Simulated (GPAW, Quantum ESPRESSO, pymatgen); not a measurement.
# Na2Te: is the PBEsol cell converged?, part 2 of 2

The experiment: a structure determination of Na2Te (Inorganic Chemistry 31 2127 1992; from the Crystallography Open Database) gives coordinates of symmetry Fm-3m and, in the standard setting, a = 7.3000 Å; the temperature isn't stated. Of 1 other database entry left by a screen for date, conditions and known doubts (one for each paper, copies merged, outliers from papers on other subjects dropped), 1 agrees within 0.3 % on the edges; its volume differs by +0.6 %. The edges are given to two decimals, so volume errors under about 0.2 % aren't resolved. The calculations give a static lattice, without the thermal and zero-point expansion that the measured cell holds, so a cell somewhat smaller than measured can be the better one. Before PBEsol is judged against this, how far do numerical settings move its result?

Plane-wave DFT relaxations.

So far. Step 2 (PBEsol, the base run (Quantum ESPRESSO, GBRV 1.5 …): PBEsol: volume error -1.9 %. Step 3 (PBEsol, k-mesh 4×4×4): PBEsol, k-mesh 4×4×4: volume error -1.8 %, against -1.9 % for PBEsol; the edges move by 0.04 % at most.

## Step 4: PBEsol, cutoff 735 eV

Level of this step: DFT, PBEsol, plane waves, GBRV 1.5 ultrasoft potentials, scalar-relativistic, no spin, cell and ions relaxed at zero pressure, no thermal or zero-point expansion (Quantum ESPRESSO).

This run takes the base input with another plane-wave cutoff, for wavefunctions and density alike. Stress converges more slowly with the basis than energy does, so cells feel a low cutoff first.

The input, pw.in:

```
&control
  calculation = 'vc-relax'
  pseudo_dir = './'
  outdir = './tmp'
  disk_io = 'none'
  tstress = .true.
  tprnfor = .true.
  forc_conv_thr = 3.89e-04
  etot_conv_thr = 1.0e-4
  nstep = 60
/
&system
  ibrav = 0
  nat = 3
  ntyp = 2
  ecutwfc = 54
  ecutrho = 324
  occupations = 'smearing'
  smearing = 'fd'
  degauss = 0.00367
/
&electrons
  conv_thr = 1.5e-08
  mixing_beta = 0.4
  electron_maxstep = 120
/
&ions
/
&cell
  press_conv_thr = 0.15
/
ATOMIC_SPECIES
  Na 22.990 na_pbesol_v1.5.uspp.F.UPF
  Te 127.600 te_pbesol_v1.uspp.F.UPF
CELL_PARAMETERS angstrom
  0.00000000 3.65000000 3.65000000
  3.65000000 0.00000000 3.65000000
  3.65000000 3.65000000 0.00000000
ATOMIC_POSITIONS crystal
  Na 0.25000000 0.25000000 0.25000000
  Na 0.75000000 0.75000000 0.75000000
  Te 0.00000000 0.00000000 0.00000000
K_POINTS automatic
  8 8 8 0 0 0
```

On the command line:

```sh
OMP_NUM_THREADS=1 mpirun -n 4 pw.x -nk 4 -in pw.in > pw.x.log
```

The log of the run:

```text
[banner, memory and clock lines left out]
Program PWSCF v.7.5 starts

          URL

     Message from routine setup:
     using ibrav=0 with symmetry is DISCOURAGED, use correct ibrav instead

     G-vector sticks info

     bravais-lattice index     =            0
     lattice parameter (alat)  =       9.7545  a.u.
     unit-cell volume          =     656.3042 (a.u.)^3
     number of atoms/cell      =            3
[...]
Total force =     0.000000     Total SCF correction =     0.000000

     Computing stress (Cartesian axis) and pressure

          total   stress  (Ry/bohr**3)                   (kbar)     P=       -0.02
[...]
0.00000000  -0.00000013  -0.00000000            0.00       -0.02       -0.00
   0.00000000  -0.00000000  -0.00000013            0.00       -0.00       -0.02

     Message from routine punch:
     Nothing written, as per user request (disk_io='none')

     [... timings left out ...]
[key lines of the parts left out:]
!    total energy              =    -216.96186611 Ry
the Fermi energy is     2.8280 ev
convergence has been achieved in  10 iterations
```

Elapsed: 58 s, on 4 MPI ranks of Arm Neoverse V1, shared host; peak memory 0.47 GiB; 3.8 min of CPU time.

Conventional cell: a = 7.2538 Å (-0.63 %); volume 31.806 Å³ an atom.

PBEsol, cutoff 735 eV: volume error -1.9 %, against -1.9 % for PBEsol; the edges move by 0.00 % at most.

## Step 5: PBEsol, k-mesh 6×6×6

This run takes the base input with another k-mesh, to see whether the cell has converged in Brillouin-zone sampling.

pw.in: that of step 4 with these lines changed.

```diff
@@ -15,4 +15,4 @@
   ntyp = 2
-  ecutwfc = 54
-  ecutrho = 324
+  ecutwfc = 40
+  ecutrho = 240
   occupations = 'smearing'
@@ -43,2 +43,2 @@
 K_POINTS automatic
-  8 8 8 0 0 0
+  6 6 6 0 0 0
```

The log of the run:

```text
[banner, memory and clock lines left out]
Program PWSCF v.7.5 starts

          URL

     Message from routine setup:
     using ibrav=0 with symmetry is DISCOURAGED, use correct ibrav instead

     G-vector sticks info

     bravais-lattice index     =            0
     lattice parameter (alat)  =       9.7545  a.u.
     unit-cell volume          =     656.3042 (a.u.)^3
     number of atoms/cell      =            3
[...]
Total force =     0.000000     Total SCF correction =     0.000000

     Computing stress (Cartesian axis) and pressure

          total   stress  (Ry/bohr**3)                   (kbar)     P=        0.00
[...]
-0.00000000   0.00000002  -0.00000000           -0.00        0.00       -0.00
  -0.00000000  -0.00000000   0.00000002           -0.00       -0.00        0.00

     Message from routine punch:
     Nothing written, as per user request (disk_io='none')

     [... timings left out ...]
[key lines of the parts left out:]
!    total energy              =    -216.96146734 Ry
the Fermi energy is     2.8288 ev
convergence has been achieved in  10 iterations
```

It took 21 s on 4 MPI ranks; peak memory 0.34 GiB.

Conventional cell: a = 7.2537 Å (-0.63 %); volume 31.805 Å³ an atom.

PBEsol, k-mesh 6×6×6: volume error -1.9 %, against -1.9 % for PBEsol; the edges move by 0.00 % at most.

## Step 6: PBEsol, k-mesh 10×10×10

This run takes the base input with another k-mesh, to see whether the cell has converged in Brillouin-zone sampling.

pw.in: that of step 5 with these lines changed.

```diff
@@ -43,2 +43,2 @@
 K_POINTS automatic
-  6 6 6 0 0 0
+  10 10 10 0 0 0
```

The log of the run:

```text
[banner, memory and clock lines left out]
Program PWSCF v.7.5 starts

          URL

     Message from routine setup:
     using ibrav=0 with symmetry is DISCOURAGED, use correct ibrav instead

     G-vector sticks info

     bravais-lattice index     =            0
     lattice parameter (alat)  =       9.7545  a.u.
     unit-cell volume          =     656.3042 (a.u.)^3
     number of atoms/cell      =            3
[...]
Total force =     0.000000     Total SCF correction =     0.000000

     Computing stress (Cartesian axis) and pressure

          total   stress  (Ry/bohr**3)                   (kbar)     P=        0.00
[...]
-0.00000000   0.00000002  -0.00000000           -0.00        0.00       -0.00
  -0.00000000  -0.00000000   0.00000002           -0.00       -0.00        0.00

     Message from routine punch:
     Nothing written, as per user request (disk_io='none')

     [... timings left out ...]
[key lines of the parts left out:]
!    total energy              =    -216.96149198 Ry
the Fermi energy is     2.8291 ev
convergence has been achieved in  10 iterations
```

Run time: 47 s. Hardware: 4 MPI ranks; peak memory 0.36 GiB; 3.1 min of CPU time.

Conventional cell: a = 7.2536 Å (-0.64 %); volume 31.803 Å³ an atom.

PBEsol, k-mesh 10×10×10: volume error -1.9 %, against -1.9 % for PBEsol; the edges move by 0.00 % at most.

## Step 7: All runs together

```csv
run,Δa (%),ΔV (%),wall time
PBEsol,-0.64,-1.9,34 s
"PBEsol, k-mesh 4×4×4",-0.59,-1.8,15 s
"PBEsol, cutoff 735 eV",-0.63,-1.9,58 s
"PBEsol, k-mesh 6×6×6",-0.63,-1.9,21 s
"PBEsol, k-mesh 10×10×10",-0.64,-1.9,47 s
```

Quantum ESPRESSO times are on 4 MPI ranks of Arm Neoverse V1, shared host.

## Step 8: Outcome

- measured volume: 32.418 Å³ an atom
- PBEsol, base settings: 31.803 Å³ an atom (-1.9 %)
- range over the runs of the table: -1.9 to -1.8 %

Among the runs of the table, settings move the PBEsol volume by 0.1 points at most (PBEsol, k-mesh 4×4×4) and single edges by 0.04 %, against a volume error of -1.9 % in the base run. A denser mesh and a higher cutoff move no edge by more than 0.01 %. Thermal and zero-point motion add to the measured volume, from a few tenths of a percent in stiff or open networks to a few percent in soft salts, soft metals and crystals of the lightest elements. A static lattice lacks it, so the fair target lies below the measured volume, by an amount that wasn't calculated. The other entries differ from the reference by up to 0.6 % in volume. No run shown here has spin-orbit coupling, which can matter for elements this heavy. The series held 10 more runs that this account leaves out, of which 2 used unsound settings on purpose. Their results may lie outside the ranges given here.

[Logs are printed without paths, hosts, clocks, repeated set-up lines and the standing remarks that a program may print on its own settings, such as how far it seeks lower states.]

[Hosts, paths, dates, database ids (printed as entryN), source tags and the programs' standing remarks are cut or masked in the printed files.]

[Quantum ESPRESSO's closing line is left out.]
